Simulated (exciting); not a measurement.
# Core excitons at the S K edge of K2S, part 2 of 3

Wanted: the near-edge spectrum and the bound core excitons at the S K edge of K2S.

exciting sodium; X-ray absorption, core-level Bethe-Salpeter equation, exchange and statically screened direct term, Tamm-Dancoff, all-electron LAPW+lo PBEsol.

So far. Step 3 (A richer basis for the empty states): Against the first ground state the total energy moves by -3 meV an atom and the gap by 0.00 eV.

## Step 4: Screening, kernels and BSE for S atom 3

The absorber has 8 K at 3.20 Å (cubic, site symmetry m-3m).

Input file input.xml:

```
<input>
  <title>K2S</title>
  <structure speciespath="." autormt="false" epslat="1.0e-5">
    <crystal>
      <basevect>0.0000000000 6.9834828923 6.9834828923</basevect>
      <basevect>6.9834828923 0.0000000000 6.9834828923</basevect>
      <basevect>6.9834828923 6.9834828923 0.0000000000</basevect>
    </crystal>
    <species speciesfile="K.xml" rmt="2.464">
      <atom coord="0.7500000000 0.7500000000 0.7500000000"/>
      <atom coord="0.2500000000 0.2500000000 0.2500000000"/>
    </species>
    <species speciesfile="S.xml" rmt="2.300">
      <atom coord="0.0000000000 0.0000000000 0.0000000000"/>
    </species>
  </structure>
  <groundstate do="skip" xctype="GGA_PBE_SOL" ngridk="3 3 3" rgkmax="7" gmaxvr="14" nempty="8" swidth="0.001" maxscl="100" epsengy="1e-5"/>
  <xs xstype="BSE" ngridk="3 3 3" ngridq="3 3 3" vkloff="0.097 0.273 0.493" rgkmax="7" nempty="49" gqmax="3" lmaxapwwf="5" lmaxemat="2" broad="0.01654" tevout="true">
    <energywindow intv="87.566 89.183" points="439"/>
    <screening screentype="full" nempty="75"/>
    <BSE xas="true" xasspecies="2" xasatom="1" xasedge="K" bsetype="singlet" nstlxas="1 45"/>
    <qpointset>
      <qpoint>0 0 0</qpoint>
    </qpointset>
    <plan>
      <doonly task="xsgeneigvec"/>
      <doonly task="writepmatxs"/>
      <doonly task="scrgeneigvec"/>
      <doonly task="scrwritepmat"/>
      <doonly task="screen"/>
      <doonly task="scrcoulint"/>
      <doonly task="exccoulint"/>
    </plan>
  </xs>
</input>
```

Input file input.xml for the last start (plan only):

```
  <plan>
    <doonly task="bse"/>
  </plan>
```

Started as:

```
$ OMP_NUM_THREADS=1 mpirun -n 4 exciting
$ OMP_NUM_THREADS=4 exciting
```

Numbers of over 12 decimals in the logs are rounded to 6 here.

What it wrote:

```text
| EXCITING SODIUM started for task xsgeneigvec ( 301)                          =
One-shot GS runs for BSE calculations
One-shot GS runs for k+qmt/2 grids
Info(xsgeneigvec): Generating eigenvectors for Q-point      1
Info(xsgeneigvec): Generation of eigenvectors finished
| EXCITING SODIUM started for task writepmatxs ( 320)                          =
Info(writepmatxs): Momentum matrix elements finished
| EXCITING SODIUM started for task scrgeneigvec ( 401)                         =
One-shot GS runs for BSE calculations
One-shot GS runs for k+qmt/2 grids
Info(xsgeneigvec): Generating eigenvectors for Q-point      1
Using screening GS parameters.
Info(xsgeneigvec): Generation of eigenvectors finished
| EXCITING SODIUM started for task scrwritepmat ( 420)                         =
Info(writepmatxs): Momentum matrix elements finished
Info(scrwritepmat): Momentum matrix elements for screening finished
| EXCITING SODIUM started for task screen ( 430)                               =
Info(screenlauncher): Calculating screening for unshifted q-grid.
Info(screenlauncher): Number of q points:       4
Info(screenlauncher): lowest (partially)  unoccupied state:     13
Info(screenlauncher): highest (partially) occupied state  :     12
Info(screenlauncher): number of occupied states considered:   12
Info(screenlauncher): number of unoccupied states considered:   76
Info(screenlauncher): Starting loop over q-points
Info(screenlauncher): Screening for unshifted q-grid finished
Info(screenlauncher): Screening finished
| EXCITING SODIUM started for task scrcoulint ( 440)                           =
Info(scrcoulintlauncher): Setting up screened Coulomb interaction matrix W.
Info(scrcoulintlauncher): Using momentum transfer vectors from list :   1 to  1
Info(scrcoulintlauncher): Calculating screened Coulomb interaction matrix W
Info(scrcoulintlauncher): Momentum transfer list index: iqmt=  1
Info(scrcoulintlauncher): Momentum transfer: vqmtl=   0.000   0.000   0.000
Info(scrcoulintlauncher): Calculating RR block of W
Info(scrcoulint): Inspecting occupations...
Info(setranges_modxs): Number of non-reduced k-points:       27
Info(setranges_modxs): Number of states considered:       62
Info(setranges_modxs): Number of (partially) occupied states:       10
Info(setranges_modxs): Highest (partially) occupied states:       12
Info(setranges_modxs): Number of (partially) unoccupied states:       50
Info(setranges_modxs): Lowest (partially) unoccupied states:       13
Info(scrcoulint): Selecting transitions...
Info(select_transitions): Inspecting transitions in the  band interval:
  lowest occupied state:   1
  highest occupied state:   2
  lowest unoccupied state:  13
  highest unoccupied state:  57
  Opening gap with a scissor of:      0.000/H      0.000/eV
Info(select_transitions): Number of participating transitions:    2430
Info(scrcoulint): Size of file SCCLI will be about     0.045624 GB
Info(scrcoulint): Using q-grid
Info(scrcoulint): Number of reduced q-points:      4
Info(scrcoulint): Number of non-reduced q-points:     27
Info(scrcoulint): Calculating W(G1,G2,qr) fourier coefficients
Info(scrcoulint): Calculating W matrix elements
Info(scrcoulintlauncher): Screened coulomb interaction finished for iqmt=   1
| EXCITING SODIUM started for task exccoulint ( 441)                           =
Info(exccoulintlauncher): Setting up exchange interaction matrix V.
Info(exccoulintlauncher): Using momentum transfer vectors from list :   1 to  1
Info(exccoulintlauncher):Calculating exchange interaction matrix V
Info(exccoulintlauncher): Momentum transfer list index: iqmt=  1
Info(exccoulintlauncher): Momentum transfer: vqmtl=   0.000   0.000   0.000
Info(exccoulintlauncher): Calculating RR block of V
Info(exccoulint): Inspecting occupations...
Info(setranges_modxs): Number of non-reduced k-points:       27
Info(setranges_modxs): Number of states considered:       62
Info(setranges_modxs): Number of (partially) occupied states:       10
Info(setranges_modxs): Highest (partially) occupied states:       12
Info(setranges_modxs): Number of (partially) unoccupied states:       50
Info(setranges_modxs): Lowest (partially) unoccupied states:       13
Info(exccoulint): Selecting transitions...
Info(select_transitions): Inspecting transitions in the  band interval:
  lowest occupied state:   1
  highest occupied state:   2
  lowest unoccupied state:  13
  highest unoccupied state:  57
  Opening gap with a scissor of:      0.000/H      0.000/eV
Info(select_transitions): Number of participating transitions:    2430
Info(exccoulint): Size of file EXCLI will be about     0.045624 GB
Info(exccoulint): Generating plane wave matrix elements for momentum transfer iqmt=   1
  Timing (in seconds)	   :     418.186
Info(exccoulint): Generating V matrix elements
Info(exccoulint): Zeroing Coulomb potential at G+qmt index:  1
Info(exccoulintlauncher): Exchange interaction finished for iqmt=   1
| EXCITING SODIUM started for task bse ( 445)                                  =
Info(bselauncher): Init time:    0.399604
Info(bselauncher): Setting up and diagonalizing BSE Hamiltonian.
Info(bselauncher): Using momentum transfer vectors from list :   1 to  1
Info(bselauncher): Distributing qmt-points over   1 processes.
Info(bselauncher): BSE type: singlet
Info(bselauncher): Momentum transfer list index: iqmt=  1
Info(bselauncher): Momentum transfer: vqmtl=   0.000   0.000   0.000
Info(bse): Inspecting occupations...
Info(setranges_modxs): Number of non-reduced k-points:       27
Info(setranges_modxs): Number of states considered:       62
Info(setranges_modxs): Number of (partially) occupied states:       10
Info(setranges_modxs): Highest (partially) occupied states:       12
Info(setranges_modxs): Number of (partially) unoccupied states:       50
Info(setranges_modxs): Lowest (partially) unoccupied states:       13
Info(select_transitions): Inspecting transitions in the  band interval:
  lowest occupied state:   1
  highest occupied state:   2
  lowest unoccupied state:  13
  highest unoccupied state:  57
  Opening gap with a scissor of:      0.000/H      0.000/eV
Info(select_transitions): Number of participating transitions:    2430
Info(bse): Selecting transitions...
Info(bse):bsegap (eV):  2395.218377
Info(bse): Assembling BSE matrix
  RR/RA blocks of global BSE-Hamiltonian:
  Size of the Hamiltonian:    2430
  Number of k-points:      27
  Distributing matrix to   1 processes
  Local matrix shape   2430 x  2430
Info(bse): max local RAM needed for BSE matrices ~     0.087990 GB
Info(setup_bse_block): Setting up RR part of hamiltonian
Info(setup_bse_block): Singlet spin state
Info(bse): Diagonalizing RR Hamiltonian (TDA)
Info(bse): Invoking Lapack routine ZHEEVR
      2430 eigen solutions found in the interval:
         i1=       1 i2=    2430
Info(bse): Writing excition energies and oscillator strengths to text file.
Info(makespectrum_dist): Making spectrum using formula for coupling with time reversed AR basis.
Info(makespectrum_dist): Using formalism for vanishing momentum transfer.
Info(writederived): Writing quantities derived from the macroscopic dielectric function.
Info(bselauncher): Spectrum finished for iqmt=  1
Info(bselauncher): All done for BSE type singlet
```

Run time: 10 min. Hardware: 4 MPI ranks of Arm Neoverse V2, shared host.

Wall time by task: xsgeneigvec 3.4 s, writepmatxs 3.7 s, scrgeneigvec 2.9 s, scrwritepmat 2.1 s, screen 26 s, scrcoulint 2.3 min, exccoulint 7 min, bse 7.9 s.

The S K spectrum of S atom 3 (energy from the Kohn–Sham onset, core level to the lowest empty state found on the meshes used, 2394.78 eV; the ground-state mesh sets it, and the shifted mesh has its lowest transition 0.44 eV above it; Im ε scaled to the maximum of the singlet run; cut below the end of the band set):

| E (eV) | Im ε |
| --- | --- |
| -4.5 | 0.02 |
| -4.0 | 0.03 |
| -3.5 | 0.03 |
| -3.0 | 0.04 |
| -2.5 | 0.05 |
| -2.0 | 0.07 |
| -1.5 | 0.11 |
| -1.0 | 0.20 |
| -0.5 | 0.44 |
| 0.0 | 0.95 |
| 0.5 | 0.79 |
| 1.0 | 0.55 |
| 1.5 | 0.62 |
| 2.0 | 0.94 |
| 2.5 | 0.80 |
| 3.0 | 0.65 |
| 3.5 | 0.65 |
| 4.0 | 0.73 |
| 4.5 | 0.81 |
| 5.0 | 0.89 |
| 5.5 | 0.84 |
| 6.0 | 0.62 |
| 6.5 | 0.40 |
| 7.0 | 0.29 |
| 7.5 | 0.25 |
| 8.0 | 0.28 |
| 8.5 | 0.28 |
| 9.0 | 0.28 |
| 9.5 | 0.25 |
| 10.0 | 0.26 |
| 10.5 | 0.34 |
| 11.0 | 0.31 |
| 11.5 | 0.24 |
| 12.0 | 0.22 |
| 12.5 | 0.23 |
| 13.0 | 0.22 |
| 13.5 | 0.23 |
| 14.0 | 0.24 |
| 14.5 | 0.25 |
| 15.0 | 0.27 |
| 15.5 | 0.34 |
| 16.0 | 0.39 |
| 16.5 | 0.38 |
| 17.0 | 0.37 |
| 17.5 | 0.42 |
| 18.0 | 0.42 |
| 18.5 | 0.32 |
| 19.0 | 0.25 |
| 19.5 | 0.21 |
| 20.0 | 0.21 |
| 20.5 | 0.23 |
| 21.0 | 0.23 |
| 21.5 | 0.24 |
| 22.0 | 0.25 |
| 22.5 | 0.20 |

Maxima (height): 0.1 eV (1.00), 2.0 eV (0.94), 5.0 eV (0.89), 8.8 eV (0.29), 10.7 eV (0.34), 16.0 eV (0.39) and 17.8 eV (0.44); 2 lower ones aren't listed.

The Hamiltonian has 2430 rows. The lowest groups of eigenvalues and the brightest ones, on the scale above (the program counts from the shifted mesh's onset, 0.44 eV higher). Core spinors bring spin-forbidden partners, so dark means forbidden by spin or by symmetry, and the shifted mesh splits states that symmetry would keep together:

| energy (eV) | states within 10 meV | relative strength |
| --- | --- | --- |
| -0.706 | 2 | 0.025 |
| -0.174 | 2 | 0.47 |
| 0.015 | 2 | 0.028 |
| 0.037 | 2 | 0.091 |
| 0.049 | 2 | 0.74 |
| 0.125 | 2 | 1.00 |
| 0.307 | 2 | 0.47 |
| 1.858 | 2 | 0.33 |
| 1.903 | 4 | 0.97 |
| 2.164 | 4 | 0.32 |

## Step 5: Independent particles

input.xml: that of step 4 with these lines changed.

```diff
@@ -20,3 +20,3 @@
     <screening screentype="full" nempty="75"/>
-    <BSE xas="true" xasspecies="2" xasatom="1" xasedge="K" bsetype="singlet" nstlxas="1 45"/>
+    <BSE xas="true" xasspecies="2" xasatom="1" xasedge="K" bsetype="IP" nstlxas="1 45"/>
     <qpointset>
@@ -25,9 +25,3 @@
     <plan>
-      <doonly task="xsgeneigvec"/>
-      <doonly task="writepmatxs"/>
-      <doonly task="scrgeneigvec"/>
-      <doonly task="scrwritepmat"/>
-      <doonly task="screen"/>
-      <doonly task="scrcoulint"/>
-      <doonly task="exccoulint"/>
+      <doonly task="bse"/>
     </plan>
```

Started as:

```
$ OMP_NUM_THREADS=4 exciting
```

What it wrote:

```text
| EXCITING SODIUM started for task bse ( 445)                                  =
Info(bselauncher): Init time:    0.397731
Info(bselauncher): Setting up and diagonalizing BSE Hamiltonian.
Info(bselauncher): Using momentum transfer vectors from list :   1 to  1
Info(bselauncher): Distributing qmt-points over   1 processes.
Info(bselauncher): BSE type: IP
Info(bselauncher): Momentum transfer list index: iqmt=  1
Info(bselauncher): Momentum transfer: vqmtl=   0.000   0.000   0.000
Info(bse): Inspecting occupations...
Info(setranges_modxs): Number of non-reduced k-points:       27
[...]
highest unoccupied state:  57
  Opening gap with a scissor of:      0.000/H      0.000/eV
Info(select_transitions): Number of participating transitions:    2430
Info(bse): Selecting transitions...
Info(bse):bsegap (eV):  2395.218377
Info(bse): IP requested, nothing much to do
Info(bse): Writing excition energies and oscillator strengths to text file.
Info(makespectrum_dist): Making spectrum using formula for coupling with time reversed AR basis.
Info(makespectrum_dist): Using formalism for vanishing momentum transfer.
Info(writederived): Writing quantities derived from the macroscopic dielectric function.
Info(bselauncher): Spectrum finished for iqmt=  1
Info(bselauncher): All done for BSE type IP
```

It took 1.5 s on 4 threads.

Maxima (height): 3.6 eV (0.47), 7.6 eV (0.99), 9.7 eV (0.44), 12.0 eV (0.47) and 19.1 eV (0.59); 2 lower ones aren't listed. The spectrum differs from the singlet run by 69 % r.m.s. Moving the earlier curve by +3.1 eV leaves 40 %. The highest maximum lies at 7.6 eV (0.99), against 0.1 eV (1.00).

## Step 6: Exchange alone

input.xml: that of step 5 with these lines changed.

```diff
@@ -20,3 +20,3 @@
     <screening screentype="full" nempty="75"/>
-    <BSE xas="true" xasspecies="2" xasatom="1" xasedge="K" bsetype="IP" nstlxas="1 45"/>
+    <BSE xas="true" xasspecies="2" xasatom="1" xasedge="K" bsetype="RPA" nstlxas="1 45"/>
     <qpointset>
```

Started as:

```
$ OMP_NUM_THREADS=4 exciting
```

What it wrote:

```text
| EXCITING SODIUM started for task bse ( 445)                                  =
Info(bselauncher): Init time:    0.399231
Info(bselauncher): Setting up and diagonalizing BSE Hamiltonian.
Info(bselauncher): Using momentum transfer vectors from list :   1 to  1
Info(bselauncher): Distributing qmt-points over   1 processes.
Info(bselauncher): BSE type: RPA
Info(bselauncher): Momentum transfer list index: iqmt=  1
Info(bselauncher): Momentum transfer: vqmtl=   0.000   0.000   0.000
Info(bse): Inspecting occupations...
Info(setranges_modxs): Number of non-reduced k-points:       27
[...]
Info(setup_bse_block): Setting up RR part of hamiltonian
Info(setup_bse_block): Using RPA approximation
Info(bse): Diagonalizing RR Hamiltonian (TDA)
Info(bse): Invoking Lapack routine ZHEEVR
      2430 eigen solutions found in the interval:
         i1=       1 i2=    2430
Info(bse): Writing excition energies and oscillator strengths to text file.
Info(makespectrum_dist): Making spectrum using formula for coupling with time reversed AR basis.
Info(makespectrum_dist): Using formalism for vanishing momentum transfer.
Info(writederived): Writing quantities derived from the macroscopic dielectric function.
Info(bselauncher): Spectrum finished for iqmt=  1
Info(bselauncher): All done for BSE type RPA
```

Run time: 9 s. Hardware: 4 threads.

Maxima (height): 3.6 eV (0.47), 7.6 eV (0.99), 9.7 eV (0.44), 12.0 eV (0.47) and 19.1 eV (0.59); 2 lower ones aren't listed. The spectrum is that of the independent-particle run within 1 %.

## Step 7: Another input

In this try the input is made faulty on purpose, to show what that does.

input.xml: that of step 6 with these lines changed.

```diff
@@ -19,4 +19,4 @@
     <energywindow intv="87.566 89.183" points="439"/>
-    <screening screentype="full" nempty="75"/>
-    <BSE xas="true" xasspecies="2" xasatom="1" xasedge="K" bsetype="RPA" nstlxas="1 45"/>
+    <screening screentype="full" nempty="3"/>
+    <BSE xas="true" xasspecies="2" xasatom="1" xasedge="K" bsetype="singlet" nstlxas="1 45"/>
     <qpointset>
@@ -25,3 +25,6 @@
     <plan>
-      <doonly task="bse"/>
+      <doonly task="scrgeneigvec"/>
+      <doonly task="scrwritepmat"/>
+      <doonly task="screen"/>
+      <doonly task="scrcoulint"/>
     </plan>
```

Input file input.xml for the last start (plan only):

```
  <plan>
    <doonly task="bse"/>
  </plan>
```

Started as:

```
$ OMP_NUM_THREADS=1 mpirun -n 4 exciting
$ OMP_NUM_THREADS=4 exciting
```

What it wrote:

```text
| EXCITING SODIUM started for task scrgeneigvec ( 401)                         =
One-shot GS runs for BSE calculations
One-shot GS runs for k+qmt/2 grids
Info(xsgeneigvec): Generating eigenvectors for Q-point      1
Using screening GS parameters.
Info(xsgeneigvec): Generation of eigenvectors finished
| EXCITING SODIUM started for task scrwritepmat ( 420)                         =
Info(writepmatxs): Momentum matrix elements finished
Info(scrwritepmat): Momentum matrix elements for screening finished
| EXCITING SODIUM started for task screen ( 430)                               =
[...]
Info(setup_bse_block): Setting up RR part of hamiltonian
Info(setup_bse_block): Singlet spin state
Info(bse): Diagonalizing RR Hamiltonian (TDA)
Info(bse): Invoking Lapack routine ZHEEVR
      2430 eigen solutions found in the interval:
         i1=       1 i2=    2430
Info(bse): Writing excition energies and oscillator strengths to text file.
Info(makespectrum_dist): Making spectrum using formula for coupling with time reversed AR basis.
Info(makespectrum_dist): Using formalism for vanishing momentum transfer.
Info(writederived): Writing quantities derived from the macroscopic dielectric function.
Info(bselauncher): Spectrum finished for iqmt=  1
Info(bselauncher): All done for BSE type singlet
```

It took 2.7 min on 4 MPI ranks.

The input has a fault: far too few empty states in the screening. The spectrum differs from the singlet run by 49 % r.m.s. The highest maximum lies at -0.5 eV (1.75), against 0.1 eV (1.00). The first bright state moves from -0.17 to -0.58 eV. Too few states underscreen, so the attraction is too strong.

| E (eV) | first run | this run |
| --- | --- | --- |
| -4.0 | 0.03 | 0.04 |
| -3.0 | 0.04 | 0.07 |
| -2.0 | 0.07 | 0.17 |
| -1.0 | 0.20 | 0.77 |
| 0.0 | 0.95 | 1.13 |
| 1.0 | 0.55 | 0.68 |
| 2.0 | 0.94 | 0.86 |
| 3.0 | 0.65 | 0.60 |
| 4.0 | 0.73 | 0.71 |
| 5.0 | 0.89 | 0.65 |
| 6.0 | 0.62 | 0.35 |
| 7.0 | 0.29 | 0.20 |
| 8.0 | 0.28 | 0.23 |
| 9.0 | 0.28 | 0.22 |
| 10.0 | 0.26 | 0.25 |
| 11.0 | 0.31 | 0.24 |
| 12.0 | 0.22 | 0.20 |
| 13.0 | 0.22 | 0.20 |
| 14.0 | 0.24 | 0.22 |
| 15.0 | 0.27 | 0.28 |
| 16.0 | 0.39 | 0.35 |
| 17.0 | 0.37 | 0.33 |
| 18.0 | 0.42 | 0.31 |
| 19.0 | 0.25 | 0.18 |
| 20.0 | 0.21 | 0.18 |
| 21.0 | 0.23 | 0.19 |
| 22.0 | 0.25 | 0.19 |

(Continued in part 3 of 3.)

[Banner, clock and machine lines of the logs are left out without a mark of their own.]

[Logs are printed without paths, hosts, clocks, repeated set-up lines and the standing remarks that a program may print on its own settings, such as how far it seeks lower states.]

[Hosts, paths, dates, database ids (printed as entryN), source tags and the programs' standing remarks are cut or masked in the printed files.]
